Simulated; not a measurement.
**The (110) face of bcc Ba (4-atom slab): surface electronic structure**

How far below the vacuum do the levels of the (110) face of bcc Ba (4-atom slab) lie, and where along the normal do they sit? Spin–orbit coupling is left out of the bands unless a step names it.

Program: an electronic-structure code. Level of theory: DFT, PBEsol, plane-wave PAW, default files, scalar-relativistic. Results are calculated unless marked as measured.

Report form: the programs' logs are mostly left out.

## (1) The starting structure

The cell holds 4 atoms: 4 Ba. Cell: a = 4.341 Å, b = 7.089 Å, c = 26.634 Å, α = 90.0°, β = 90.0°, γ = 144.7°. It derives from Ba. How the cell was made: stoichiometric; both faces alike. Regions: L1, 1 atom (1 Ba); L2, 1 atom (1 Ba); L3, 1 atom (1 Ba); rest, 1 atom (1 Ba). Vacuum lies along c.

Coordinates:

```cif
data_structure
_symmetry_space_group_name_H-M 'P 1'
_symmetry_Int_Tables_number 1
_cell_length_a 4.3414
_cell_length_b 7.0895
_cell_length_c 26.6342
_cell_angle_alpha 90.000
_cell_angle_beta 90.000
_cell_angle_gamma 144.736
_cell_volume 473.28
loop_
_atom_site_label
_atom_site_type_symbol
_atom_site_fract_x
_atom_site_fract_y
_atom_site_fract_z
_atom_site_occupancy
Ba1 Ba 0.00000 0.00000 0.69963 1
Ba2 Ba 0.00000 0.50000 0.56654 1
Ba3 Ba 0.00000 0.00000 0.43346 1
Ba4 Ba 0.00000 0.50000 0.30037 1
```

## (2) Relaxation

Levels and vacuum steps follow bond lengths, so the atoms are relaxed first. 2 atoms are held to stand for the bulk.

Contents of input.yaml:

```yaml
crystal:
  lattice:
    - [4.3413853492, 0.0, 0.0]
    - [-5.7885137989, 4.0930973602, 0.0]
    - [0.0, 0.0, 26.6341788823]
  atoms:
    - { symbol: Ba, position: [0.0, 0.0, 0.699634067] }
    - { symbol: Ba, position: [0.0, 0.5, 0.566544689] }
    - { symbol: Ba, position: [0.0, 0.0, 0.433455311] }
    - { symbol: Ba, position: [0.0, 0.5, 0.300365933] }
kpoints:
  mp_grid: { grid: [12, 12, 1] }
scf:
  occupations: { method: fermi_dirac, width: 0.05 }
  n_extra_bands: 8
hamiltonian:
  xc: pbesol
  pseudopotentials: { kind: paw }
output:
  forces: true
  write_potential: true
  volumetric_format: []
relax:
  f_tol: 0.03
  max_steps: 45
  constraints: [{ sites: [1, 2] }]
```

Command:

```console
> dft run input.yaml --threads 4 --pin off --max-ram 10240MiB --backend cpu --events-out ev --progress --plain --runs-dir out
```

Elapsed: 21 s, on 4 threads of Intel Xeon Platinum 8488C (Sapphire Rapids), shared host; peak memory 1.2 GiB; 82 s of CPU time.

The steps of the relaxation:

```
step  energy less that of the first step (eV)  largest force component (eV/Å)
   1                                   0.0000                          0.1339
   2                                  -0.0155                          0.0869
   3                                  -0.0254                          0.0129
```

The run keeps the 8 symmetry operations that it works with, so distortions that break them were not tested.

The atoms that moved most (Å):

| atom | dx | dy | dz | length |
| --- | --- | --- | --- | --- |
| Ba4 | 0.000 | 0.000 | 0.199 | 0.199 |
| Ba1 | 0.000 | 0.000 | -0.199 | 0.199 |

The relaxed structure:

```xyz
4
Lattice="4.3414 0.0000 0.0000 -5.7885 4.0931 0.0000 0.0000 0.0000 26.6342" Properties=species:S:1:pos:R:3
Ba    0.0000    0.0000   18.4353
Ba   -2.8943    2.0465   15.0895
Ba    0.0000    0.0000   11.5447
Ba   -2.8943    2.0465    8.1989
```

Numbers from this step:

```yaml
free_energy: -23449.6508 eV
energy_at_zero_smearing: -23449.6286 eV
smearing_term_ts: 0.04440 eV
fermi_energy: 2.004 eV
symmetry_operations: 8
work_function_upper_face: 2.434 eV
work_function_lower_face: 2.434 eV
```

The relaxation ends 6.4 meV an atom lower, with a largest force component of 0.013 eV/Å on the free atoms.

## (3) Bands by layer

This is the main run. States are solved along the surface zone's path and weighed by where they lie along the normal, since photoemission sees the top layers.

Contents of input.yaml:

```yaml
crystal:
  lattice:
    - [4.3413853492, 0.0, 0.0]
    - [-5.7885137989, 4.0930973602, 0.0]
    - [0.0, 0.0, 26.6341788823]
  atoms:
    - { symbol: Ba, position: [0.0, 0.0, 0.6921679669] }
    - { symbol: Ba, position: [0.0, 0.5, 0.566544689] }
    - { symbol: Ba, position: [0.0, 0.0, 0.433455311] }
    - { symbol: Ba, position: [0.0, 0.5, 0.3078320331] }
kpoints:
  mp_grid: { grid: [14, 14, 1] }
scf:
  occupations: { method: fermi_dirac, width: 0.05 }
  n_extra_bands: 14
hamiltonian:
  xc: pbesol
  pseudopotentials: { kind: paw }
output:
  forces: true
  write_potential: true
  volumetric_format: []
  efg: { contact_densities: true }
  dos:
    projected: true
    de: 0.05
    e_range: [-30, 12]
    method: { smearing: { sigma: 0.15, scheme: gaussian } }
  eigenstates:
    kpoints:
      - [0.5, 0.0, 0.0]
      - [0.45833333, 0.0, 0.0]
      - [0.41666667, 0.0, 0.0]
      - [0.375, 0.0, 0.0]
      - [0.33333333, 0.0, 0.0]
      - [0.29166667, 0.0, 0.0]
      # [... 32 more points ...]
      - [0.05, 0.05, 0.0]
      - [0.025, 0.025, 0.0]
    e_range: [-8.0, 4.0]
    unfold:
      supercell_matrix: [[1, 0, 0], [0, 1, 0], [0, 0, 1]]
      layers:
        axis: 3
        edges: [0.157649, 0.370644, 0.437188, 0.562812, 0.629356, 0.842351]
```

The job ended after 19 s (4 threads; peak memory 1.4 GiB; 71 s of CPU time).

Numbers from this step:

```yaml
free_energy: -23449.6515 eV
energy_at_zero_smearing: -23449.6300 eV
smearing_term_ts: 0.04303 eV
fermi_energy: 2.003 eV
zero_of_energy: Fermi level
share_of_occupied_states_in_no_projected_shell: 0.0604 of the occupied states in the window
dos_at_the_fermi_level: 5.253 states/eV/cell
work_function_upper_face: 2.437 eV
work_function_lower_face: 2.437 eV
```

A(k,E), total over k along the path and E. Zero: Fermi level.

Ten even steps from '_' (0.0 eV⁻¹) to '@' (9.6 eV⁻¹), each cell a mean:
```
--::..__::==--====--------------==++==::::::----====--------
====::::----==++++--..........==--::--::::::--==++++==......
::--==++==++++====**********++========++++++++++====++******
--==**@@@@%%******##%%%%%%%%%%==----==##@@@@%%##******%%%%%%
::==%%**==::................--**====**++--::::..............
####==--::..______..::::::::----==++++++==::..________::::::
--..__..::..........::==++++==::::::::__::::..........::--++
________............::..______......______::..........::::__
__________::......::..______________________::........::____
__________..::::::..__________________________::::::::______
____________......____________________________......________
____________________________________________________________
____________________________________________________________
____________________________________________________________
____________________________________________________________
____________________________________________________________
____________________________________________________________
____________________________________________________________
____________________________________________________________
____________________________________________________________
____________________________________________________________
____________________________________________________________
```
Columns: k along the path (Å⁻¹) from 0 to 4.72 (not evenly spaced); rows upwards: E (eV) from -7.7 to 2.13.

A(k,E), top over k along the path and E. Zero: Fermi level.

Ten even steps from '0' (0.00 eV⁻¹) to '9' (2.58 eV⁻¹), each cell a mean:
```
431134333455455455422343333454
663233344311111433333333443211
347754434445654445566444334456
246899888898788433479999888998
236542222222124754753321221221
663221000122233344444210000122
310121101124443222101221001234
000012211221000110000122112220
000002111210000000000021112100
000000222100000000000002221000
000000111000000000000000110000
000000000000000000000000000000
000000000000000000000000000000
000000000000000000000000000000
000000000000000000000000000000
000000000000000000000000000000
000000000000000000000000000000
000000000000000000000000000000
000000000000000000000000000000
000000000000000000000000000000
000000000000000000000000000000
000000000000000000000000000000
```
Columns: k along the path (Å⁻¹) from 0 to 4.72 (not evenly spaced); rows upwards: E (eV) from -7.7 to 2.13.

A(k,E), middle over k along the path and E. Zero: Fermi level.

Ten even steps from '0' (0.00 eV⁻¹) to '9' (2.26 eV⁻¹), each cell a mean:
```
310012353100111243322122542101
111223566310100311222124664100
111246645887766444333566456887
567995322467787422479963223577
137621000111112433442210000111
675321000111112456663210000111
320211111224554212212222112225
000021222122001221000212222121
000001011110000000000010110200
000001101100000000000011002000
000000222000000000000001221000
000000000000000000000000000000
000000000000000000000000000000
000000000000000000000000000000
000000000000000000000000000000
000000000000000000000000000000
000000000000000000000000000000
000000000000000000000000000000
000000000000000000000000000000
000000000000000000000000000000
000000000000000000000000000000
000000000000000000000000000000
```
Columns: k along the path (Å⁻¹) from 0 to 4.72 (not evenly spaced); rows upwards: E (eV) from -7.7 to 2.13.

Peaks of A(k,E) at the labelled points: for each region the eleven nearest the zero at most, each over 6 % of that point's highest, and the highest may be left out; weight and spread sum the levels within three half widths or 0.3 eV, so near peaks share levels. Peaks of the spectral function, the first 40 of 114 rows:

| point | weight on | E (eV) | A (1/eV) | weight near the peak | rms spread of levels (eV) |
| --- | --- | --- | --- | --- | --- |
| (½,0) | total | -0.76 | 4.375 | 2 | 0.123 |
| (½,0) | total | -0.4 | 9.922 | 4 | 0.074 |
| (½,0) | total | -0.1 | 4.616 | 3 | 0.134 |
| (½,0) | total | 0.6 | 4.456 | 2 | 0.086 |
| (½,0) | total | 0.76 | 4.489 | 2 | 0.086 |
| (½,0) | total | 1.36 | 5.819 | 3 | 0.117 |
| (½,0) | total | 1.52 | 4.998 | 3 | 0.117 |
| (½,0) | total | 1.98 | 6.984 | 2 | 0.009 |
| (½,0) | top | -0.76 | 0.985 | 0.579 | 0.118 |
| (½,0) | top | -0.4 | 2.134 | 0.977 | 0.086 |
| (½,0) | top | -0.1 | 1.325 | 0.744 | 0.133 |
| (½,0) | top | 0.6 | 0.977 | 0.392 | 0.085 |
| (½,0) | top | 0.74 | 0.889 | 0.392 | 0.085 |
| (½,0) | top | 1.36 | 2.222 | 1.131 | 0.113 |
| (½,0) | top | 1.52 | 1.852 | 1.131 | 0.113 |
| (½,0) | top | 1.98 | 2.112 | 0.601 | 0.009 |
| (½,0) | middle | -0.78 | 1.177 | 0.411 | 0.112 |
| (½,0) | middle | -0.42 | 2.563 | 0.933 | 0.058 |
| (½,0) | middle | 0.6 | 1.684 | 0.762 | 0.085 |
| (½,0) | middle | 0.74 | 1.515 | 0.762 | 0.085 |
| (½,0) | middle | 1.28 | 0.464 | 0.22 | 0.13 |
| (½,0) | middle | 1.54 | 0.536 | 0.22 | 0.13 |
| (½,0) | middle | 1.98 | 1.624 | 0.473 | 0.009 |
| Γ | total | -2.6 | 3.393 | 1 | 0 |
| Γ | total | -2.16 | 3.467 | 1 | 0 |
| Γ | total | -1.5 | 3.464 | 1 | 0 |
| Γ | total | -1.02 | 3.437 | 1 | 0 |
| Γ | total | 0.44 | 7.388 | 3 | 0.101 |
| Γ | total | 0.66 | 5.799 | 4 | 0.15 |
| Γ | total | 0.76 | 5.459 | 2 | 0.069 |
| Γ | total | 1.28 | 6.113 | 3 | 0.122 |
| Γ | total | 1.46 | 5.435 | 4 | 0.208 |
| Γ | total | 1.82 | 8.359 | 3 | 0.056 |
| Γ | top | -2.6 | 0.657 | 0.183 | 0 |
| Γ | top | -2.16 | 1.259 | 0.375 | 0 |
| Γ | top | -1.5 | 1.077 | 0.318 | 0 |
| Γ | top | -1.02 | 0.514 | 0.137 | 0 |
| Γ | top | 0.44 | 3.04 | 1.118 | 0.089 |
| Γ | top | 0.66 | 1.786 | 1.509 | 0.154 |
| Γ | top | 0.78 | 1.854 | 0.639 | 0.067 |

The DOS has structure finer than the step of the table below, so its rows give means over 1 eV, whole bins alone (the curve runs from -30.0 to 1.93 eV). Peaks (eV: height): total -29.2: 13.6, -14.4: 30.0, -13.9: 29.6, 0.5: 16.3; Ba 5d* 0.5: 15.6; Ba 6s -0.8: 4.08; Ba 6p -0.9: 0.0933; Ba 5p -14.4: 29.8, -13.9: 29.4.

* holds the states left over by the projection beside any projected weight of its own. DOS against E, zero at the Fermi level; means over each step; values in states/eV/cell:

```csv
E (eV),total,Ba 5d*,Ba 6s,Ba 6p,Ba 5p,Ba 5s
-29,7.82,0,0.0961,0,6.4e-4,7.72
-28,0.174,0,0.00245,0,0,0.172
-27,0,0,0,0,0,0
-26,0,0,0,0,0,0
-25,0,0,0,0,0,0
-24,0,0,0,0,0,0
-23,0,0,0,0,0,0
-22,0,0,0,0,0,0
-21,0,0,0,0,0,0
-20,0,0,0,0,0,0
-19,0,0,0,0,0,0
-18,0,0,0,0,0,0
-17,0,0,0,0,0,0
-16,0,0,0,0,0,0
-15,1.56,0,0.0123,0,1.54,0
-14,22.3,0,0.136,0,22.2,0
-13,0.114,0,2.0e-4,0,0.113,0
-12,0,0,0,0,0,0
-11,0,0,0,0,0,0
-10,0,0,0,0,0,0
-9,0,0,0,0,0,0
-8,0,0,0,0,0,0
-7,0,0,0,0,0,0
-6,0,0,0,0,0,0
-5,0,0,0,0,0,0
-4,0,0,0,0,0,0
-3,0.0581,2.3e-4,0.0574,5.1e-4,0,0
-2,0.963,0.0155,0.923,0.0244,0,0
-1,3.59,0.617,2.90,0.0745,0,0
0,7.37,5.38,1.96,0.0288,0,0
1,11.5,11.1,0.391,0.0119,0,0
```

Sums over each group's atoms; a table of it gives point samples, which can step over narrow peaks. DOS of the group against E, zero at the Fermi level; 7 of 16 lines; values in states/eV:

| E (eV) | layer 1: Ba 6s | other layers: Ba 6s | layer 2: Ba 6s | layer 3: Ba 6s | layer 2: Ba 6p | layer 3: Ba 6p | layer 1: Ba 6p |
| --- | --- | --- | --- | --- | --- | --- | --- |
| -16 | 0 | 0 | 0 | 0 | 0 | 0 | 0 |
| -14 | 0.0298 | 0.0298 | 0.0590 | 0.0590 | 0 | 0 | 0 |
| -12 | 0 | 0 | 0 | 0 | 0 | 0 | 0 |
| -10 | 0 | 0 | 0 | 0 | 0 | 0 | 0 |
| -8 | 0 | 0 | 0 | 0 | 0 | 0 | 0 |
| -6 | 0 | 0 | 0 | 0 | 0 | 0 | 0 |
| -4 | 0 | 0 | 0 | 0 | 0 | 0 | 0 |
| -2 | 0.254 | 0.254 | 0.228 | 0.228 | 0.00771 | 0.00771 | 0.00430 |
| 0 | 0.430 | 0.430 | 0.378 | 0.378 | 0.00494 | 0.00494 | 0.00445 |

Simulated valence spectra by photon energy, shown to 13 eV, since a deeper line would dwarf them at some energies; the 100 % can be that line's tail at the edge; this run's widths, added to any smearing of the DOS itself: Gaussian 0.3 eV, Lorentzian 0.1 eV. Table of intensity by binding energy, zero at the Fermi level; values in % of the maximum within 13 eV:

```
binding energy (eV)  21.2 eV  40.8 eV  60 eV  1486.7 eV  5950 eV
                 -1    0.776    0.857  0.874      0.996     1.16
                  0     58.9     58.2   56.7       55.0     46.7
                  1     17.2     20.7   28.0       35.8     61.5
                  2     1.26     2.81   5.83       8.89     19.5
                  3    0.208    0.386  0.473      0.782     1.39
                  4    0.100    0.261  0.252      0.484    0.785
                  5   0.0605    0.249  0.219      0.483    0.786
                  6   0.0406    0.275  0.227      0.550    0.900
                  7   0.0291    0.330  0.263      0.677     1.11
                  8   0.0219    0.427  0.331      0.887     1.46
                  9   0.0171    0.593  0.451       1.24     2.04
                 10   0.0137    0.898  0.676       1.90     3.12
                 11   0.0112     1.55   1.15       3.33     5.46
                 12        -     3.34   2.48       7.46     12.2
```

Maxima picked by a test of local sharpness, so broad peaks and shoulders can be missing; peaks within 0.45 eV of a curve's cut are left out. Valence peaks, by row:

| photon energy (eV) | binding energy (eV) | height (% of the maximum within 13 eV) | main shell | its share (%) |
| --- | --- | --- | --- | --- |
| 21.2 | 0.25 | 100 | Ba 5d* | 98.99 |
| 40.8 | 29.15 | 35.56 | Ba 5s | 99.16 |
| 40.8 | 14.3 | 1270 | Ba 5p | 99.97 |
| 40.8 | 0.25 | 100 | Ba 5d* | 94.54 |
| 60 | 29.15 | 313.1 | Ba 5s | 99.81 |
| 60 | 14.3 | 935.1 | Ba 5p | 99.91 |
| 60 | 0.25 | 100 | Ba 5d* | 85.37 |
| 1487 | 29.1 | 814.6 | Ba 5s | 99.87 |
| 1487 | 28.8 | 758.1 | Ba 5s | 99.85 |
| 1487 | 14.2 | 1948 | Ba 5p | 99.93 |
| 1487 | 0.3 | 100 | Ba 5d* | 73.86 |
| 5950 | 29.1 | 1893 | Ba 5s | 99.88 |
| 5950 | 28.8 | 1851 | Ba 5s | 99.86 |
| 5950 | 14 | 3140 | Ba 5p | 99.9 |
| 5950 | 0.35 | 100 | Ba 6s | 64.68 |

From the Fermi level. Planar mean, electrostatic potential against z:

z (Å), planar mean, electrostatic potential (eV) and a bar from the least value:
```
        0       2.44 ##############################
        1       2.44 ##############################
        2       2.44 ##############################
        3       2.43 ##############################
        4       2.42 ##############################
        5       2.34 ##############################
        6       1.88 ############################
        7      -0.48 ######################
        8      -8.03 
        9      -3.16 ##############
       10       1.15 ##########################
       11      -5.53 #######
       12      -6.34 #####
       13       1.13 ##########################
       14      -0.53 #####################
       15      -8.02 
       16      -1.98 #################
       17       0.96 ##########################
       18      -6.53 ####
       19      -5.83 ######
       20       0.87 ##########################
       21       2.14 #############################
       22       2.39 ##############################
       23       2.43 ##############################
       24       2.44 ##############################
       25       2.44 ##############################
       26       2.44 ##############################
```

The spectra weight each projected shell by its atomic cross section (Dirac–Hartree–Slater) and angular factor, for linear light with the analyser at 30° from the polarisation. Broadening, on top of any smearing of the DOS itself: a Gaussian of 0.3 eV and a Lorentzian of 0.1 eV plus 0 times the binding energy (full widths), Fermi edge at 300 K. Each atom is damped by exp[−depth/(λ cos θ)], θ = 60° from the normal, λ from the universal curve. Curves are cut 10 eV under the photon energy, above any shell that the free atom's threshold puts out of reach, or at the lower edge of the window: 11.2 eV at 21.2 eV, 30 eV at 40.8 eV, 30 eV at 60 eV, 30 eV at 1486.7 eV and 30 eV at 5950 eV. A star in tables and legends marks shells that hold the states left over by the projection (6.0 % of the filled ones), a stand-in for orbitals that the files don't project on. Dipole terms alone, which is rough above 3 keV; no background, satellites or final-state effects.

[end of part 1 of 2]

[Logs are printed without paths, hosts, clocks, repeated set-up lines and the standing remarks that a program may print on its own settings, such as how far it seeks lower states.]

[Hosts, paths, dates, database ids (printed as entryN), source tags and the programs' standing remarks are cut or masked in the printed files.]

[Maps of the electrostatic potential energy from the program leave out the sawtooth potential of an applied field or a dipole correction, so their vacuum need not be flat; work functions include it.]
